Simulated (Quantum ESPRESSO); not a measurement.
# Simulated XPS, UPS and emission spectra of Ga, part 11 of 19

Aim: the valence spectrum of Ga from He I to hard X-rays, and which orbitals make each feature.

Quantum ESPRESSO 7.5; DFT, PBE, plane waves, ultrasoft GBRV pseudopotentials, scalar-relativistic (the session's first sound run).

So far, pressure (GPa): step 2 (the base run: self-consistent run) 1.30; step 6 (with spin–orbit coupling: self-consistent run) 1.99; step 8 (with PBEsol: self-consistent run) -2.22; step 12 (another volume: self-consistent run) 3.87.

### 13. Another volume: levels for the DOS

The levels for the density of states are solved on the fixed potential, without another SCF cycle.

Input file nscf.in:

```
&control
  calculation = 'nscf'
  prefix = 'pes'
  outdir = './tmp'
  pseudo_dir = './pp'
  verbosity = 'high'
/
&system
  ibrav = 0
  nat = 4
  ntyp = 1
  ecutwfc = 40.0
  ecutrho = 200.0
  occupations = 'smearing'
  nbnd = 50
  smearing = 'fd'
  degauss = 0.00367
/
&electrons
  conv_thr = 2.4e-08
  mixing_beta = 0.5
  electron_maxstep = 120
  diago_full_acc = .true.
/
ATOMIC_SPECIES
Ga 69.7230 ga_pbe_v1.4.uspp.F.UPF
CELL_PARAMETERS angstrom
 2.230935442 -3.778730140 0.000000000
 2.230935442 3.778730140 0.000000000
 0.000000000 0.000000000 4.462857370
ATOMIC_POSITIONS crystal
Ga 0.345100000 0.654900000 0.419000000
Ga 0.154900000 0.845100000 0.919000000
Ga 0.654900000 0.345100000 0.581000000
Ga 0.845100000 0.154900000 0.081000000
K_POINTS automatic
14 14 12 0 0 0
```

Started as:

```console
> OMP_NUM_THREADS=1 mpirun -n 4 pw.x -nk 4 -in nscf.in > nscf.out
```

The program printed:

```text
[banner, memory and clock lines left out]
Program PWSCF v.7.5 starts

          URL

     Atomic positions and unit cell read from directory:
     ./tmp/pes.save/

     Message from routine setup:
     using ibrav=0 with symmetry is DISCOURAGED, use correct ibrav instead

     G-vector sticks info

     bravais-lattice index     =            0
     lattice parameter (alat)  =       8.2924  a.u.
     unit-cell volume          =     507.7764 (a.u.)^3
     number of atoms/cell      =            4
     number of atomic types    =            1
     number of electrons       =        76.00
     number of Kohn-Sham states=           50
     kinetic-energy cutoff     =      40.0000  Ry
     charge density cutoff     =     200.0000  Ry
     Exchange-correlation=  SLA  PW   PBX  PBC
                           (   1   4   3   4   0   0   0)

     celldm(1)=   8.292405  celldm(2)=   0.000000  celldm(3)=   0.000000
     celldm(4)=   0.000000  celldm(5)=   0.000000  celldm(6)=   0.000000

     crystal axes: (cart. coord. in units of alat)
               a(1) = (   0.508400  -0.861121   0.000000 )
               a(2) = (   0.508400   0.861121   0.000000 )
               a(3) = (   0.000000   0.000000   1.017024 )

     reciprocal axes: (cart. coord. in units 2 pi/alat)
               b(1) = (  0.983478 -0.580638  0.000000 )
               b(2) = (  0.983478  0.580638 -0.000000 )
               b(3) = ( -0.000000  0.000000  0.983261 )

     PseudoPot. # 1 for Ga read from file:
     ./pp/ga_pbe_v1.4.uspp.F.UPF
     Pseudo is Ultrasoft + core correction, Zval = 19.0
     Generated by new atomic code, or converted to UPF format
     Using radial grid of  871 points,  6 beta functions with:
                l(1) =   0
                l(2) =   0
                l(3) =   1
                l(4) =   1
                l(5) =   2
                l(6) =   2
     Q(r) pseudized with  8 coefficients,  rinner =    1.250   1.250   1.250
                                                       1.250   1.250

     atomic species   valence    mass     pseudopotential
     Ga               19.00    69.72300     Ga( 1.00)

      8 Sym. Ops., with inversion, found ( 4 have fractional translation)

                                    s                        frac. trans.

      isym =  1     identity

 cryst.   s( 1) = (     1          0          0      )
                  (     0          1          0      )
                  (     0          0          1      )

 cart.    s( 1) = (  1.0000000  0.0000000  0.0000000 )
                  (  0.0000000  1.0000000  0.0000000 )
                  (  0.0000000  0.0000000  1.0000000 )

      isym =  2     180 deg rotation - cart. axis [0,0,1]

 cryst.   s( 2) = (    -1          0          0      )    f =(  0.5000000 )
                  (     0         -1          0      )       (  0.5000000 )
                  (     0          0          1      )       ( -0.5000000 )

 cart.    s( 2) = ( -1.0000000 -0.0000000  0.0000000 )    f =(  0.5083998 )
                  ( -0.0000000 -1.0000000  0.0000000 )       (  0.0000000 )
                  (  0.0000000  0.0000000  1.0000000 )       ( -0.5085122 )

      isym =  3     180 deg rotation - cart. axis [0,1,0]

 cryst.   s( 3) = (     0         -1          0      )    f =(  0.5000000 )
                  (    -1          0          0      )       (  0.5000000 )
                  (     0          0         -1      )       (  0.5000000 )

 cart.    s( 3) = ( -1.0000000  0.0000000  0.0000000 )    f =(  0.5083998 )
                  ( -0.0000000  1.0000000  0.0000000 )       (  0.0000000 )
                  (  0.0000000  0.0000000 -1.0000000 )       (  0.5085122 )

      isym =  4     180 deg rotation - cart. axis [1,0,0]

 cryst.   s( 4) = (     0          1          0      )
                  (     1          0          0      )
                  (     0          0         -1      )

 cart.    s( 4) = (  1.0000000 -0.0000000  0.0000000 )
                  (  0.0000000 -1.0000000  0.0000000 )
                  (  0.0000000  0.0000000 -1.0000000 )

      isym =  5     inversion

 cryst.   s( 5) = (    -1          0          0      )
                  (     0         -1          0      )
                  (     0          0         -1      )

 cart.    s( 5) = ( -1.0000000 -0.0000000  0.0000000 )
                  ( -0.0000000 -1.0000000  0.0000000 )
                  (  0.0000000  0.0000000 -1.0000000 )

      isym =  6     inv. 180 deg rotation - cart. axis [0,0,1]

 cryst.   s( 6) = (     1          0          0      )    f =(  0.5000000 )
                  (     0          1          0      )       ( -0.5000000 )
                  (     0          0         -1      )       (  0.5000000 )

 cart.    s( 6) = (  1.0000000  0.0000000  0.0000000 )    f =(  0.0000000 )
                  (  0.0000000  1.0000000  0.0000000 )       ( -0.8611211 )
                  (  0.0000000  0.0000000 -1.0000000 )       (  0.5085122 )

      isym =  7     inv. 180 deg rotation - cart. axis [0,1,0]

 cryst.   s( 7) = (     0          1          0      )    f =(  0.5000000 )
                  (     1          0          0      )       ( -0.5000000 )
                  (     0          0          1      )       ( -0.5000000 )

 cart.    s( 7) = (  1.0000000 -0.0000000  0.0000000 )    f =(  0.0000000 )
                  (  0.0000000 -1.0000000  0.0000000 )       ( -0.8611211 )
                  (  0.0000000  0.0000000  1.0000000 )       ( -0.5085122 )

      isym =  8     inv. 180 deg rotation - cart. axis [1,0,0]

 cryst.   s( 8) = (     0         -1          0      )
                  (    -1          0          0      )
                  (     0          0          1      )

 cart.    s( 8) = ( -1.0000000  0.0000000  0.0000000 )
                  ( -0.0000000  1.0000000  0.0000000 )
                  (  0.0000000  0.0000000  1.0000000 )

   Cartesian axes

     site n.     atom                  positions (alat units)
         1        Ga     tau(   1) = (   0.5083998   0.2667753   0.4261332  )
         2        Ga     tau(   2) = (   0.5083998   0.5943458   0.9346455  )
         3        Ga     tau(   3) = (   0.5083998  -0.2667753   0.5908912  )
         4        Ga     tau(   4) = (   0.5083998  -0.5943458   0.0823790  )

   Crystallographic axes

     site n.     atom                  positions (cryst. coord.)
         1        Ga     tau(   1) = (  0.3451000  0.6549000  0.4190000  )
         2        Ga     tau(   2) = (  0.1549000  0.8451000  0.9190000  )
         3        Ga     tau(   3) = (  0.6549000  0.3451000  0.5810000  )
         4        Ga     tau(   4) = (  0.8451000  0.1549000  0.0810000  )

     number of k points=   399  Fermi-Dirac smearing, width (Ry)=  0.0037
[...]
Computing kpt #:     4  of   100 on this pool

     Computing kpt #:     5  of   100 on this pool

     Computing kpt #:     6  of   100 on this pool

     Computing kpt #:     7  of   100 on this pool

     Computing kpt #:     8  of   100 on this pool

     Computing kpt #:     9  of   100 on this pool

     Computing kpt #:    10  of   100 on this pool

     Computing kpt #:    11  of   100 on this pool

     Computing kpt #:    12  of   100 on this pool

     Computing kpt #:    13  of   100 on this pool

     Computing kpt #:    14  of   100 on this pool

     Computing kpt #:    15  of   100 on this pool

     Computing kpt #:    16  of   100 on this pool

[...]
Computing kpt #:    93  of   100 on this pool

     Computing kpt #:    94  of   100 on this pool

     Computing kpt #:    95  of   100 on this pool

     Computing kpt #:    96  of   100 on this pool

     Computing kpt #:    97  of   100 on this pool

     Computing kpt #:    98  of   100 on this pool

     Computing kpt #:    99  of   100 on this pool

     Computing kpt #:   100  of   100 on this pool

     ethr =  3.16E-11,  avg # of iterations = 32.3

     End of band structure calculation

          k = 0.0000 0.0000 0.0000 (  2171 PWs)   bands (ev):

   -83.5258 -83.5223 -83.5199 -83.5189 -83.5170 -83.5170 -83.5142 -83.5112
   -83.4993 -83.4980 -83.4840 -83.4838  -4.1484  -4.1472  -4.1204  -4.0953
    -4.0567  -4.0314  -3.9769  -3.9086  -3.8917  -3.8702  -3.8644  -3.8538
    -3.8491  -3.8076  -3.7764  -3.7151  -3.6636  -3.6474  -3.6198  -3.5353
    -0.3362   6.7396   7.2175   9.2309   9.3370  10.1725  11.9018  12.0246
    12.0302  16.2724  16.5267  17.8476  17.9528  18.5690  19.1791  19.2073
    19.6111  19.7445

     occupation numbers
     1.0000   1.0000   1.0000   1.0000   1.0000   1.0000   1.0000   1.0000
     1.0000   1.0000   1.0000   1.0000   1.0000   1.0000   1.0000   1.0000
     1.0000   1.0000   1.0000   1.0000   1.0000   1.0000   1.0000   1.0000
     1.0000   1.0000   1.0000   1.0000   1.0000   1.0000   1.0000   1.0000
     1.0000   1.0000   1.0000   1.0000   1.0000   1.0000   0.0000   0.0000
     0.0000   0.0000   0.0000   0.0000   0.0000   0.0000   0.0000   0.0000
     0.0000   0.0000

          k = 0.0000 0.0000 0.0819 (  2169 PWs)   bands (ev):

   -83.5258 -83.5224 -83.5198 -83.5189 -83.5170 -83.5169 -83.5142 -83.5114
   -83.4992 -83.4981 -83.4840 -83.4838  -4.1541  -4.1435  -4.1135  -4.0981
    -4.0567  -4.0293  -3.9794  -3.9287  -3.8767  -3.8721  -3.8697  -3.8567
    -3.8368  -3.8020  -3.7836  -3.7087  -3.6634  -3.6472  -3.6205  -3.5378
[...]
19.6961  20.3672

     occupation numbers
[...]
0.0000   0.0000

          k = 0.0000 0.0000 0.1639 (  2179 PWs)   bands (ev):

[...]
20.8111  21.4569

     occupation numbers
[...]
0.0000   0.0000

          k = 0.0000 0.0000 0.2458 (  2187 PWs)   bands (ev):

[...]
22.1668  22.3068

     occupation numbers
[...]
0.0000   0.0000

          k = 0.0000 0.0000 0.3278 (  2197 PWs)   bands (ev):

[...]
22.9354  23.6628

     occupation numbers
[...]
0.0000   0.0000

          k = 0.0000 0.0000 0.4097 (  2183 PWs)   bands (ev):

[...]
24.4029  25.2562

     occupation numbers
[...]
0.0000   0.0000

          k = 0.0000 0.0000-0.4916 (  2176 PWs)   bands (ev):

[...]
25.6082  25.6082

     occupation numbers
[...]
0.0000   0.0000

          k = 0.0702 0.0415 0.0000 (  2164 PWs)   bands (ev):

[...]
19.5441  20.3290

     occupation numbers
[...]
k = 0.0702 0.0415 0.0819 (  2167 PWs)   bands (ev):

[...]
occupation numbers
[...]
k = 0.0702 0.0415 0.1639 (  2175 PWs)   bands (ev):

[...]
occupation numbers
[...]
k = 0.0702 0.0415 0.2458 (  2184 PWs)   bands (ev):

[...]
occupation numbers
[...]
k = 0.0702 0.0415 0.3278 (  2189 PWs)   bands (ev):

[...]
occupation numbers
[...]
k = 0.0702 0.0415 0.4097 (  2184 PWs)   bands (ev):

[...]
occupation numbers
[...]
k = 0.0702 0.0415-0.4916 (  2180 PWs)   bands (ev):

[...]
occupation numbers
[...]
k = 0.1405 0.0829 0.0000 (  2171 PWs)   bands (ev):

[...]
occupation numbers
[...]
k = 0.1405 0.0829 0.0819 (  2174 PWs)   bands (ev):

[...]
occupation numbers
[...]
k = 0.1405 0.0829 0.1639 (  2179 PWs)   bands (ev):

[...]
k = 0.1405 0.0829 0.2458 (  2181 PWs)   bands (ev):

[...]
k = 0.1405 0.0829 0.3278 (  2180 PWs)   bands (ev):

[...]
[... cut ...]
00   1.0000   1.0000   1.0000
[...]
k = 0.7025 0.0829 0.1639 (  2166 PWs)   bands (ev):

[...]
k = 0.7025 0.0829 0.2458 (  2164 PWs)   bands (ev):

[...]
k = 0.7025 0.0829 0.3278 (  2163 PWs)   bands (ev):

[...]
k = 0.7025 0.0829 0.4097 (  2164 PWs)   bands (ev):

[...]
k = 0.7025 0.0829-0.4916 (  2162 PWs)   bands (ev):

[...]
k =-0.2107-0.4562 0.0000 (  2176 PWs)   bands (ev):

[...]
k =-0.2107-0.4562 0.0819 (  2177 PWs)   bands (ev):

[...]
k =-0.2107-0.4562 0.1639 (  2177 PWs)   bands (ev):

[...]
k =-0.2107-0.4562 0.2458 (  2174 PWs)   bands (ev):

[...]
k =-0.2107-0.4562 0.3278 (  2169 PWs)   bands (ev):

[...]
k =-0.2107-0.4562 0.4097 (  2158 PWs)   bands (ev):

[...]
k =-0.2107-0.4562-0.4916 (  2166 PWs)   bands (ev):

[...]
occupation numbers
[...]
k =-0.1405-0.4147 0.0000 (  2172 PWs)   bands (ev):

[...]
occupation numbers
[...]
k =-0.1405-0.4147 0.0819 (  2173 PWs)   bands (ev):

[...]
occupation numbers
[...]
k =-0.1405-0.4147 0.1639 (  2173 PWs)   bands (ev):

[...]
occupation numbers
[...]
0.0000   0.0000

          k =-0.1405-0.4147 0.2458 (  2176 PWs)   bands (ev):

[...]
22.4632  22.9483

     occupation numbers
[...]
0.0000   0.0000

          k =-0.1405-0.4147 0.3278 (  2167 PWs)   bands (ev):

[...]
22.4744  23.2782

     occupation numbers
[...]
0.0000   0.0000

          k =-0.1405-0.4147 0.4097 (  2155 PWs)   bands (ev):

[...]
22.1556  22.8871

     occupation numbers
[...]
0.0000   0.0000

          k =-0.1405-0.4147-0.4916 (  2156 PWs)   bands (ev):

[...]
-3.7563  -3.7563  -3.7058  -3.7058  -3.6543  -3.6543  -3.5995  -3.5995
     2.9045   2.9045   6.3219   6.3219   8.3520   8.3520  12.2819  12.2819
    15.7133  15.7133  18.4327  18.4327  19.9200  19.9200  21.9488  21.9488
    22.6371  22.6371

     occupation numbers
     1.0000   1.0000   1.0000   1.0000   1.0000   1.0000   1.0000   1.0000
     1.0000   1.0000   1.0000   1.0000   1.0000   1.0000   1.0000   1.0000
     1.0000   1.0000   1.0000   1.0000   1.0000   1.0000   1.0000   1.0000
     1.0000   1.0000   1.0000   1.0000   1.0000   1.0000   1.0000   1.0000
     1.0000   1.0000   1.0000   1.0000   1.0000   1.0000   0.0000   0.0000
     0.0000   0.0000   0.0000   0.0000   0.0000   0.0000   0.0000
```

The job ended after 2.3 min (4 MPI ranks of Arm Neoverse V2, shared host).

Numbers from this step:

- Fermi energy: 11.01 eV

(Continued in part 12 of 19.)

[Logs are printed without paths, hosts, clocks, repeated set-up lines and the standing remarks that a program may print on its own settings, such as how far it seeks lower states.]

[Hosts, paths, dates, database ids (printed as entryN), source tags and the programs' standing remarks are cut or masked in the printed files.]

[Maps of the electrostatic potential energy from the unnamed code leave out the sawtooth potential of an applied field or a dipole correction, so their vacuum need not be flat; work functions include it.]

[Peak lists hold at most the 14 tallest peaks of each spectrum; further lines can be left out.]
